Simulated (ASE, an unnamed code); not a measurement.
## Void in Li4MoO5 (60 atoms): a reference run and its variants

The cell holds 60 atoms: 24 Li, 6 Mo and 30 O. Cell: a = 10.128 Å, b = 10.238 Å, c = 7.727 Å, α = 108.6°, β = 101.7°, γ = 101.5°. It derives from Li4MoO5 (P-1, COD entry), repeated 2×2×1. P-1 (COD entry) Li4MoO5 (cell 5.064, 5.119, 7.727, 108.6, 101.7, 101.5), 2 x 2 x 1 conventional cells, the 8 Li, 2 Mo, 10 O nearest the centre removed; not relaxed, displaced by a Gaussian of 0.02 Å. Nearest the centre at fractional (0.532, 0.528, 0.503): Li6 at 3.11 Å, Li24 at 3.24 Å, Li4 at 3.27 Å, Li51 at 3.69 Å, O30 at 3.75 Å, O13 at 3.76 Å, O27 at 3.86 Å, O16 at 3.94 Å.

Geometry: as built.

Reference run: Kohn-Sham DFT, PBE, PAW (set soft_2), plane waves (unnamed code), cutoff 420 eV, k-mesh 2×2×2, fermi-dirac smearing of 0.05 eV.

* r.m.s. force component: 0.8766 eV/Å
* pressure: -2.358 GPa
* spacing of highest filled and lowest empty level: 0.0101 eV
* SCF cycles: 19
* time: 37 s on 4 threads of Intel Xeon Platinum 8488C (Sapphire Rapids), shared host

Variants, in no order:
A. functional BLYP
B. basis.ecutrho_ratio = 8 and scf.occupations.width = 0.01
C. dispersion D4
D. functional LDA
E. k-mesh 3×3×3

**Question.** Rank the variants by how far their forces lie from the reference's, least first.

E, C, B, A, D.

```tsv
variant	Δ force, r.m.s. (meV/Å)	share of r.m.s. force (%)
E. k-mesh 3×3×3	1.80	0.206
C. dispersion D4	13.4	1.53
B. basis.ecutrho_ratio = 8 and scf.occupations.width = 0.01	22.3	2.54
A. functional BLYP	138	15.8
D. functional LDA	223	25.4
```

The main run has no spin polarisation, so moments on Mo can't form in it, and no Hubbard term.

[Logs are printed without paths, hosts, clocks, repeated set-up lines and the standing remarks that a program may print on its own settings, such as how far it seeks lower states.]

[Hosts, paths, dates, database ids (printed as entryN), source tags and the programs' standing remarks are cut or masked in the printed files.]
